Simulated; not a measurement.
# The self-interstitial Ti_i (4-fold void) in TiO2 (Pbcn) at charge +2, part 2 of 2

How does the lattice of TiO2 (Pbcn) respond to Ti_i (4-fold void) at charge +2, and which states lie at the filling edge? The model is a cell of 96 host atoms with 1 Ti put in.

Plane-wave PAW DFT, r2SCAN; relaxation and single points of a defect supercell at fixed charge in a uniform background.

So far: Starting point; Geometry, r2SCAN.

## 3. Single point on the relaxed structure

Level of this step: plane-wave PAW DFT, r2SCAN; single point of a charged defect supercell on the structure relaxed with r2SCAN; PAW set soft_1.

The relaxed structure is kept and the sampling changed to a 2×2×2 shifted mesh. This run also reports how far each state near the gap is spread.

The sampling is now a 2×2×2 shifted mesh.

The input, qp2.point/input.yaml:

```yaml
crystal:
  checkpoint: "../qp2.relax.run"
  host: checkpoint
total_charge: 2
basis:
  ecutwfc: 500
  xc_grid: 2
hamiltonian:
  xc: r2scan
  pseudopotentials: { kind: paw, paw: { folder: soft_1 } }
kpoints:
  mp_grid: { grid: [2, 2, 2], shift: [0.5, 0.5, 0.5] }
scf:
  occupations: { method: fermi_dirac, width: 0.01 }
  max_iter: 60
output:
  forces: true
  eigenvalues: true
  charged_corrections:
    epsilon: [8.12, 6.56, 7.66]
    static_epsilon: [96.87, 32.6, 88.33]
    defect_position: [0.312369, 0.062218, 0.378465]
  eigenstates: { localisation: true }
  populations: true
checkpoint:
  read: "../qp2.relax.run"
  write: "../qp2.point.run"
  compress: false
  write_wavefunctions: false
  write_every: 100000
```

Launch:

```
$ dft run input.yaml --threads 5 --pin off --max-ram 37683MiB --backend cuda --events-out ev --progress --plain --runs-dir out
```

Numbers of over 12 decimals in the logs are rounded to 6 here.

What it wrote:

```text
[...]
crystal.checkpoint: the structure is that of <dir>, a `relax` run, at its step 8: its result, under r2scan at a charge of 2 e; 97 atoms read, 0 with a starting moment; crystal.structure_sha256 for this input is
[...]
GPU FFT provider: cuFFT
GPU libraries: cuBLAS 13.8.2, cuFFT 12.4.0, cuSOLVER 12.3.4
Crystal: 97 atoms, lattice volume = 981.528 Å³
Basis set: ecut = 500 eV, 24899 PW (Γ), exchange–correlation on 144×162×144 points (8 copies of the dense FFT grid, shifted against one another)
Bands: 486, of which v1, the nominal top of the filled ones, is band 389 counted from 1 (388 counted from 0)
Symmetry: 1 space group operations
[...]
k-points: 4 of 8 (time reversal used)
[...]
Stability of the state it starts from, as read at its close in the unpolarized treatment: not read negative (Ritz values of 1 − χ₀K, real part plus size of imaginary part, from 1.0 to 1.2, by its mixing steps under no symmetry)
[...]
GPU buffer pool allocated for 419904 grid points (all kernels)
[...]
SCF iter   8: F=-119211.026711 eV  HF=-119211.026711 eV  |F-HF|=2.28e-9  |Δ(HF+E_count)|=   1.04e-8  Δρ=1.14e-6  dr2=1.29e-8  dr2_τ=1.00e-9  ethr=1.29e-11  ⟨swp⟩=3.0  Hψ=4952  notcnv=0
SCF 1 converged in 8 iterations: F = -119211.026711 eV  dr2 = 1.29e-8
[...]
SCF converged after 8 iterations
Free energy (F): -119211.026711 eV
[...]
Internal energy: -119211.026711 eV  (E = F + TS)
E sigma→0 (E₀):  -119211.026711 eV
Fermi energy:    11.668439 eV
[...]
--- Forces (eV/Å), atoms counted from 1 ---
  atom   1  Ti    -0.02067816    -0.02994054    -0.01961479
  atom   2  Ti     0.00426830    -0.00726905     0.01548035
  [... 6 atoms left out ...]
  atom   9  O      0.00500314     0.00891628    -0.00991951
  atom  10  O     -0.00188377    -0.00220728    -0.00667144
  [... 1 atom left out ...]
  atom  12  O     -0.00650179     0.01568150     0.00861613
  [... 2 atoms left out ...]
  atom  15  Ti     0.00476583    -0.01575133    -0.01997157
  [... 7 atoms left out ...]
  atom  23  O     -0.00464783     0.00333325     0.01300241
  [... 1 atom left out ...]
  atom  25  Ti     0.00142922     0.01489211    -0.00341542
  [... 4 atoms left out ...]
  atom  30  O     -0.01945109     0.00078469     0.01370113
  atom  31  O      0.00387766    -0.01654235    -0.01477034
  [... 20 atoms left out ...]
  atom  52  Ti    -0.03496789     0.02598250     0.01103083
  [... 44 atoms left out ...]
  atom  97  Ti     0.02129385    -0.00498931     0.00254017
  max |Σ_I F_I| component: 6.14e-3 eV/Å
[...]
F Makov-Payne    = n/a  (the rows are of the electrons' constant alone; dft place-levels tells what screens the charge)
[...]
--- Band table (eV) ---
[...]
[... further k-points left out ...]
--- Löwdin populations: 97 sites ---
  site symbol       q [e]
     0     Ti     10.5008
     1     Ti     10.4895
  [... 6 atoms left out ...]
     8      O      6.7420
     9      O      6.7491
  [... 1 atom left out ...]
    11      O      6.7415
  [... 2 atoms left out ...]
    14     Ti     10.5310
  [... 7 atoms left out ...]
    22      O      6.7495
  [... 1 atom left out ...]
    24     Ti     10.5769
  [... 4 atoms left out ...]
    29      O      6.7417
    30      O      6.7420
  [... 20 atoms left out ...]
    51     Ti     10.5877
  [... 44 atoms left out ...]
    96     Ti     10.8244
  spilling = 0.003181 (of n_electrons = 778.000000)
```

It took 9.9 s on 1 × NVIDIA H100 80GB HBM3 with 5 threads of AMD EPYC 7R13 (Zen 3), shared host; peak memory 2.9 GiB.

Under r2SCAN at a 2×2×2 shifted mesh the largest force component on this structure is 0.05 eV/Å.

From eigenstates.tsv, first k-point; energies on the run's zero. The participation number counts the atoms that a state is spread over, of 97; bands count from 0.

| spin | band | energy (eV) | occupation | participation | largest share on | share |
| --- | --- | --- | --- | --- | --- | --- |
| both | 383 | 8.577 | 2.00 | 47.8 | O45 | 0.06 |
| both | 384 | 8.599 | 2.00 | 47.7 | O72 | 0.05 |
| both | 385 | 8.635 | 2.00 | 37.5 | O29 | 0.06 |
| both | 386 | 8.651 | 2.00 | 34.8 | O6 | 0.06 |
| both | 387 | 8.714 | 2.00 | 52.8 | O35 | 0.04 |
| both | 388 | 11.377 | 2.00 | 11.6 | Ti97 | 0.22 |
| both | 389 | 11.945 | 0.00 | 18.7 | Ti25 | 0.15 |
| both | 390 | 11.992 | 0.00 | 30.1 | Ti25 | 0.10 |
| both | 391 | 12.048 | 0.00 | 32.6 | Ti85 | 0.08 |
| both | 392 | 12.061 | 0.00 | 38.8 | Ti38 | 0.05 |
| both | 393 | 12.083 | 0.00 | 33.6 | Ti73 | 0.08 |

Under r2SCAN at the first k-point of a 2×2×2 shifted mesh, the highest filled state is spread over 12 of 97 atoms, and the lowest empty one, 0.57 eV above it, is spread over 19 of 97 atoms.

Valence electrons by atom (Löwdin), nearest atoms first, with the excess over far atoms of the same element, which can also hold differences between inequivalent host sites (the log counts sites from 0):

| atom | distance from the centre (Å) | electrons | excess |
| --- | --- | --- | --- |
| Ti97 | 0.57 | 10.824 | 0.335 |
| O23 | 1.68 | 6.750 | 0.057 |
| O9 | 1.69 | 6.742 | 0.049 |
| O31 | 1.73 | 6.742 | 0.049 |
| Ti52 | 1.98 | 10.588 | 0.098 |
| O12 | 2.26 | 6.742 | 0.048 |
| O30 | 2.37 | 6.742 | 0.049 |
| O10 | 2.38 | 6.749 | 0.056 |

From the caveats of place-levels on the r2SCAN run of this state at a 2×2×2 shifted mesh, each cut to its opening words:

- charge +2: it parts from the run at its places by a charge that spreads by about 4.4 Å along one vector (1.9 Å or more is wide), by its potential at epsilon [8.12, 6.56, [...]
- charge +2: its displacements don't fall off away from the defect: farther atoms stand 0.017 Å off the host's places

## 4. Outcome

```
charge                                                                 : +2
total moment                                                           : none, the run has no spin polarisation
energy gained in the first finished relaxation of this state as set up : 14.12 eV, from the start as set up
largest displacement from the places given at the start                : 0.57 Å
neighbours of Ti97                                                     : O 1.95, O 1.95, O 1.96, O 1.96, O 1.98, O 1.99 Å
highest filled state at the first k-point                              : spread over 12 of 97 atoms
lowest empty state at the first k-point                                : 0.57 eV above it, spread over 19 of 97 atoms
```

**Reading.** At charge +2 the cell relaxes by 14.12 eV from its start (a figure that depends in part on that start) in its first finished relaxation; after the last one (r2SCAN) atoms stand up to 0.57 Å from the places given at the start; at the first k-point the highest filled state is spread over 12 of 97 atoms and the lowest empty one lies 0.57 eV above it. place-levels (r2SCAN) holds charge +2 at 0 μB (lowest) and 2 μB (0.15 eV over the lowest), and puts (+3/+2) at 2.70 eV and (+2/+1) at 2.96 eV above the valence top, with a gap of 3.05 eV. The energy fell by 14.116 eV from the randomly displaced start; against the sites as typed, Ti97 ends farthest off, by 0.57 Å, once the mean shift is taken out. Against a neutral run at the same places, place-levels reads the difference in charge as wide (4.42 Å where it is widest against the cell, wide from 1.91 Å); the carrier so read can be that of either run. What this leaves open: r2SCAN makes the gap too small and tends to spread out bound carriers.

[Logs are printed without paths, hosts, clocks, repeated set-up lines and the standing remarks that a program may print on its own settings, such as how far it seeks lower states.]

[Hosts, paths, dates, database ids (printed as entryN), source tags and the programs' standing remarks are cut or masked in the printed files.]

[A defect's name tells the site on which it was built; relaxed atoms can leave that site.]

[For some hosts the program warned that the k-mesh of the response run may be too coarse for force constants and the static dielectric constant; such warnings are not shown here.]
